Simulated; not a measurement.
## Au (P6_3/mmc, 2 atoms in the cell): heat capacity C_V against temperature, fitted and tested on a withheld row

This is not the structure that Au takes at ambient pressure and room temperature (fcc); it is a model or a phase of other conditions.

System: Au (P6_3/mmc, 2 atoms in the cell), 2 Au in the cell. Cell as run: a = 2.863, b = 2.863, c = 4.798 Å, angles 90.0, 90.0, 120.0°, 2 atoms. From the study “Au (P6_3/mmc, 2 atoms in the cell): from the cell to its phonons”.

Method: DFT PBEsol, scalar-relativistic, plane waves, PAW; PAW set soft_1. Settings shared by all rows: cutoff 420 eV, 18×18×10 k-mesh, 6×6×2 q-mesh, Methfessel-Paxton occupations, smearing width 0.2 eV, PAW set soft 1. The program's warnings: eigensolver not converged. Spin-orbit coupling is left out, which can matter for the heavy elements here. A phonon run warned that its eigensolver left some bands unconverged in a pass. These are harmonic frequencies at zero temperature: anharmonic shifts, linewidths and thermal expansion are left out.

Harmonic thermodynamic functions per atom, from the density of states. Interpolated from a 6×6×2 q mesh.

Computed values, one withheld:

```tsv
temperature (K)	heat capacity C_V (J/mol-atom/K)
0	0.00
50	14.96
100	21.52
200	24.00
300	?
400	24.70
500	24.79
600	24.84
700	24.86
800	24.88
900	24.89
1000	24.90
```

What heat capacity C_V should the row at temperature = 300 K hold? Fit a suitable law to the other rows.

**Law.** At high temperature the harmonic heat capacity approaches 3R as C_V = 3R (1 − Θ²/20T² + b/T⁴), a parabola in 1/T², with Θ the second-moment Debye temperature. Only rows above 0.85 × 3R are used. In symbols, C_V = c0 + c1 w + c2 w², w = 10⁴/T², with heat capacity C_V in J/mol-atom/K.

**Fit.** Least squares on 9 rows gives c0 = 24.941, c1 = -3.8741 and c2 = 0.45307.

```tsv
temperature (K)	w	computed	fit	computed − fit
100	1	21.52	21.520	0.000
200	0.25	24.00	24.001	-0.001
400	0.0625	24.70	24.701	-0.001
500	0.04	24.79	24.787	0.003
600	0.027778	24.84	24.834	0.006
700	0.020408	24.86	24.862	-0.002
800	0.015625	24.88	24.881	-0.001
900	0.012346	24.89	24.893	-0.003
1000	0.01	24.90	24.902	-0.002
```

The intercept, 24.94, stands against 3R = 24.94 J/(mol K). From the linear term, Θ = √(−20 × 10⁴ c1 / c0) = 176 K.

**Prediction.** At temperature = 300 K, w = 0.11111, so the law predicts 24.516 J/mol-atom/K. The computed value is 24.52 J/mol-atom/K, within one unit of its last digit of the prediction. The row lies between fitted rows, so this is an interpolation. The miss is of the size of the rounding of the printed values.

Measured cost: 11 min on 4 threads of Arm Neoverse V1, shared host (DFPT phonons, PBEsol, Au, 2 atoms, k-mesh 18×18×10, cutoff 420 eV, q-mesh 6×6×2).

[Logs are printed without paths, hosts, clocks, repeated set-up lines and the standing remarks that a program may print on its own settings, such as how far it seeks lower states.]

[Hosts, paths, dates, database ids (printed as entryN), source tags and the programs' standing remarks are cut or masked in the printed files.]
